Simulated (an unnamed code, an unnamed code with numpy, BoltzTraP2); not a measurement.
# Strain and the band edges of NaCrO2, part 2 of 2

Aim: how do the band edges of NaCrO2 move and split under small strains? The cell was relaxed beforehand at this level; its volume lies 3.4 % under that of the starting entry.

unnamed code; DFT LDA+U, scalar-relativistic, plane waves, PAW.

So far. Step 5 (Strained cell: uniform, -0.5 %): The pressure is 2.28 GPa.

### 8. Strained cell: along z, +0.5 %

A stretch along z gives the potentials and stresses for that axis.

input.yaml

```yaml
crystal:
  lattice:
    - [1.4816443606, 0.8554277705, 5.1983520096]
    - [-1.4816443606, 0.8554277705, 5.1983520096]
    - [0.0, -1.7108555409, 5.1983520097]
  atoms:
    - { symbol: Na, position: [0.5, 0.5, 0.5] }
    - { symbol: Cr, position: [1.0, 0.0, 0.0], spin: 2.72 }
    - { symbol: O, position: [0.267187893, 0.267187893, 0.267187893] }
    - { symbol: O, position: [0.732812107, 0.732812107, 0.732812107] }
kpoints:
  mp_grid: { grid: [9, 9, 9] }
hamiltonian:
  xc: lda
  hubbard: { sites: [{ species: Cr, l: d, u_eff: 3.7 }] }
scf:
  occupations: { method: gaussian, width: 0.01 }
  n_extra_bands: 7
output:
  forces: true
  stress: true
  eigenvalues: true
  populations: true
  eigenstates:
    kpoints:
      - [-0.248971705, -0.248971705, 0.49278419]
      - [-0.248971705, 0.49278419, -0.248971705]
      - [0.49278419, -0.248971705, -0.248971705]
      - [0.0, 0.5, 0.5]
      - [0.5, 0.0, 0.5]
      - [0.5, 0.5, 0.0]
      - [0.0, -0.23271032, 0.23271032]
      - [-0.23271032, 0.0, 0.23271032]
      - [-0.23271032, 0.23271032, 0.0]
      - [-0.389614685, -0.389614685, 0.450168734]
      - [-0.389614685, 0.450168734, -0.389614685]
      - [0.450168734, -0.389614685, -0.389614685]
  write_potential: true
  volumetric_format: npy
magnetization:
  spin_polarized: true
relax:
  adjacent_minimum: "off"
  f_tol: 0.002
  max_steps: 30
```

On the command line:

```sh
> dft run input.yaml --threads 2 --pin off --max-ram 5120MiB --backend cpu --events-out ev --progress --plain --runs-dir out
```

Numbers of over 12 decimals in the logs are rounded to 6 here.

Output:

```text
[...]
Crystal: 4 atoms, lattice volume = 39.532 Å³
Basis set: ecut = 420 eV, 773 PW (Γ), FFT grids on a1−a2, a2, −a2+a3
Bands: 25, of which v1, the nominal top of the filled ones, is band 18 counted from 1 (17 counted from 0)
Symmetry: 12 space group operations
[...]
k-points: 85 of 729
[...]
- { symbol: Cr, position: [1.0, 0.0, 0.0] }
    - { symbol: O, position: [0.267362, 0.267362, 0.267362] }
    - { symbol: O, position: [0.732638, 0.732638, 0.732638] }
--- Löwdin populations: 4 sites ---
  site symbol       q [e]    m [muB]
     0     Na      8.2757     0.0172
     1     Cr     12.8046     2.9802
     2      O      6.8790    -0.0147
     3      O      6.8790    -0.0147
  spilling = 0.004620 (of n_electrons = 35.000000)
[key lines of the parts left out:]
SCF converged after 4 iterations
Magnetization: 3.0000 μB (19.0000 up, 16.0000 down)
Free energy (F): -5900.636967 eV
Fermi energy:    11.062655 eV
P = ⅓ Tr σ = -0.5908 GPa (-5.908 kbar)
```

Wall time 12 s (2 threads of AMD EPYC 9B45 (Zen 5), shared host); peak memory 0.57 GiB.

From the run's Fermi level; bands 1 to 35 are filled; both spin channels merged, filled and empty levels each in order. Levels at the listed points:

| k1 | k2 | k3 | band 33 (eV) | band 34 (eV) | band 35 (eV) | band 36 (eV) | band 37 (eV) | band 38 (eV) |
| --- | --- | --- | --- | --- | --- | --- | --- | --- |
| -0.249 | -0.249 | 0.4928 | -2.694 | -2.052 | -1.466 | 1.327 | 2.156 | 2.3 |
| -0.249 | 0.4928 | -0.249 | -2.694 | -2.052 | -1.466 | 1.327 | 2.156 | 2.3 |
| 0.4928 | -0.249 | -0.249 | -2.694 | -2.052 | -1.466 | 1.327 | 2.156 | 2.3 |
| 0 | 0.5 | 0.5 | -2.917 | -2.588 | -2.005 | 1.755 | 2.168 | 2.4 |
| 0.5 | 0 | 0.5 | -2.917 | -2.588 | -2.005 | 1.755 | 2.168 | 2.4 |
| 0.5 | 0.5 | 0 | -2.917 | -2.588 | -2.005 | 1.755 | 2.168 | 2.4 |
| 0 | -0.2327 | 0.2327 | -2.51 | -2.327 | -1.543 | 1.772 | 2.12 | 2.729 |
| -0.2327 | 0 | 0.2327 | -2.51 | -2.327 | -1.543 | 1.772 | 2.12 | 2.729 |
| -0.2327 | 0.2327 | 0 | -2.51 | -2.327 | -1.543 | 1.772 | 2.12 | 2.729 |
| -0.3896 | -0.3896 | 0.4502 | -2.713 | -2.182 | -1.348 | 1.665 | 2.33 | 2.353 |
| -0.3896 | 0.4502 | -0.3896 | -2.713 | -2.182 | -1.348 | 1.665 | 2.33 | 2.353 |
| 0.4502 | -0.3896 | -0.3896 | -2.713 | -2.182 | -1.348 | 1.665 | 2.33 | 2.353 |

### 9. Strained cell: along z, -0.5 %

The same strain reversed: the difference of the two runs gives the linear term.

input.yaml: that of step 8 with these lines changed.

```diff
@@ -2,5 +2,5 @@
   lattice:
-    - [1.4816443606, 0.8554277705, 5.1983520096]
-    - [-1.4816443606, 0.8554277705, 5.1983520096]
-    - [0.0, -1.7108555409, 5.1983520097]
+    - [1.4816443606, 0.8554277705, 5.146627114]
+    - [-1.4816443606, 0.8554277705, 5.146627114]
+    - [0.0, -1.7108555409, 5.146627114]
   atoms:
```

Output:

```text
[...]
Crystal: 4 atoms, lattice volume = 39.138 Å³
Basis set: ecut = 420 eV, 755 PW (Γ), FFT grids on a1−a2, a2, −a2+a3
Bands: 25, of which v1, the nominal top of the filled ones, is band 18 counted from 1 (17 counted from 0)
Symmetry: 12 space group operations
[...]
k-points: 85 of 729
[...]
- { symbol: Cr, position: [1.000000, 0.0, 0.0] }
    - { symbol: O, position: [0.267013, 0.267013, 0.267013] }
    - { symbol: O, position: [0.732987, 0.732987, 0.732987] }
--- Löwdin populations: 4 sites ---
  site symbol       q [e]    m [muB]
     0     Na      8.2749     0.0169
     1     Cr     12.8068     2.9783
     2      O      6.8787    -0.0134
     3      O      6.8787    -0.0134
  spilling = 0.004595 (of n_electrons = 35.000000)
[key lines of the parts left out:]
SCF converged after 2 iterations
Magnetization: 3.0000 μB (19.0000 up, 16.0000 down)
Free energy (F): -5900.636866 eV
Fermi energy:    11.211133 eV
P = ⅓ Tr σ = 0.6090 GPa (6.090 kbar)
```

Elapsed: 11 s, on 2 threads; peak memory 0.56 GiB.

From the run's Fermi level; bands 1 to 35 are filled; both spin channels merged, filled and empty levels each in order. Levels at the listed points:

| k1 | k2 | k3 | band 33 (eV) | band 34 (eV) | band 35 (eV) | band 36 (eV) | band 37 (eV) | band 38 (eV) |
| --- | --- | --- | --- | --- | --- | --- | --- | --- |
| -0.249 | -0.249 | 0.4928 | -2.704 | -2.078 | -1.477 | 1.333 | 2.134 | 2.296 |
| -0.249 | 0.4928 | -0.249 | -2.704 | -2.078 | -1.477 | 1.333 | 2.134 | 2.296 |
| 0.4928 | -0.249 | -0.249 | -2.704 | -2.078 | -1.477 | 1.333 | 2.134 | 2.296 |
| 0 | 0.5 | 0.5 | -2.937 | -2.611 | -2.03 | 1.731 | 2.161 | 2.396 |
| 0.5 | 0 | 0.5 | -2.937 | -2.611 | -2.03 | 1.731 | 2.161 | 2.396 |
| 0.5 | 0.5 | 0 | -2.937 | -2.611 | -2.03 | 1.731 | 2.161 | 2.396 |
| 0 | -0.2327 | 0.2327 | -2.524 | -2.354 | -1.555 | 1.769 | 2.115 | 2.708 |
| -0.2327 | 0 | 0.2327 | -2.524 | -2.354 | -1.555 | 1.769 | 2.115 | 2.708 |
| -0.2327 | 0.2327 | 0 | -2.524 | -2.354 | -1.555 | 1.769 | 2.115 | 2.708 |
| -0.3896 | -0.3896 | 0.4502 | -2.74 | -2.213 | -1.356 | 1.675 | 2.305 | 2.353 |
| -0.3896 | 0.4502 | -0.3896 | -2.74 | -2.213 | -1.356 | 1.675 | 2.305 | 2.353 |
| 0.4502 | -0.3896 | -0.3896 | -2.74 | -2.213 | -1.356 | 1.675 | 2.305 | 2.353 |

### 10. Deformation potentials

Levels of different cells share no zero. Differences between bands need none; single edges are taken against no reference.

This step: DFT LDA+U, scalar-relativistic, plane waves, PAW (unnamed code with numpy post-processing).

Numbers from this step:

| Property | Result |
| --- | --- |
| modulus for uniform scaling (Voigt) | 146.9 GPa |
| longitudinal constants | 329.4, 329.4, 222.7 GPa, along x, y and z of the run's Cartesian frame, ions relaxed |
| volume deformation potential of the gap | -2.446 eV, dE_gap/dlnV |

Central differences at +-0.005; hydro per unit volume strain; mean over a degenerate set; potential at the nuclei: smooth potential under a Gaussian of 0.2 Å, mean over atoms; neither reference gives absolute potentials. Deformation, by row:

| strain | band | point | kx (Å⁻¹) | ky (Å⁻¹) | kz (Å⁻¹) | dE/d(strain), from the electrostatic potential at the nuclei (eV) | the same from the deepest semicore band (eV) | lowest branch less the mean (eV) | highest branch less the mean (eV) |
| --- | --- | --- | --- | --- | --- | --- | --- | --- | --- |
| hydro | conduction | (0.25,0.25,0.51) | 0 | 0.632 | -0.407 | - | - | - | - |
| hydro | conduction | F | 1.06 | 0.612 | -0.405 | - | - | - | - |
| hydro | conduction | Γ-S_0 0.68 | 0.493 | -0.855 | 0 | - | - | - | - |
| hydro | valence | (0.39,0.39,0.55) | 0 | 0.392 | -0.538 | - | - | - | - |
| xx | conduction | (0.25,0.25,0.51) | 0 | 0.632 | -0.407 | - | - | - | - |
| xx | conduction | F | 1.06 | 0.612 | -0.405 | - | - | - | - |
| xx | conduction | Γ-S_0 0.68 | 0.493 | -0.855 | 0 | - | - | - | - |
| xx | valence | (0.39,0.39,0.55) | 0 | 0.392 | -0.538 | - | - | - | - |
| zz | conduction | (0.25,0.25,0.51) | 0 | 0.632 | -0.407 | - | - | - | - |
| zz | conduction | F | 1.06 | 0.612 | -0.405 | - | - | - | - |
| zz | conduction | Γ-S_0 0.68 | 0.493 | -0.855 | 0 | - | - | - | - |
| zz | valence | (0.39,0.39,0.55) | 0 | 0.392 | -0.538 | - | - | - | - |

One per cent more volume, by uniform scaling, moves the gap of 2.68 eV by -24 meV.

### 11. Summary of results

```yaml
modulus_for_uniform_scaling_voigt: 146.9 GPa
longitudinal_constants: 329.4, 329.4, 222.7 GPa, along x, y and z of the run's Cartesian frame, ions relaxed
volume_deformation_potential_of_the_gap: -2.446 eV, dE_gap/dlnV
```

What this shows: The gap changes by -2.45 eV per unit of uniform volume strain; no pressure coefficient is given, since the simple scheme used here fails for monoclinic and triclinic cells, for very soft cells and where levels near the edge can cross. Uniform shrinking of the cell opens the gap. Differences between bands need no reference. Shifts of a single edge depend on the reference, and the one used here is not absolute. The cell carries a net moment that comes from the starting order; the ground state may order otherwise, with other bands. Heavy hole masses rest on level differences of a few meV, which the changing plane-wave count disturbs at this cutoff; they can be off by a quarter. With a net moment the two band edges can belong to opposite spins, so this gap need not be an optical one.

[Launcher and loader lines and one remark on files are left out of these logs.]

[Logs are printed without paths, hosts, clocks, repeated set-up lines and the standing remarks that a program may print on its own settings, such as how far it seeks lower states.]

[Hosts, paths, dates, database ids (printed as entryN), source tags and the programs' standing remarks are cut or masked in the printed files.]
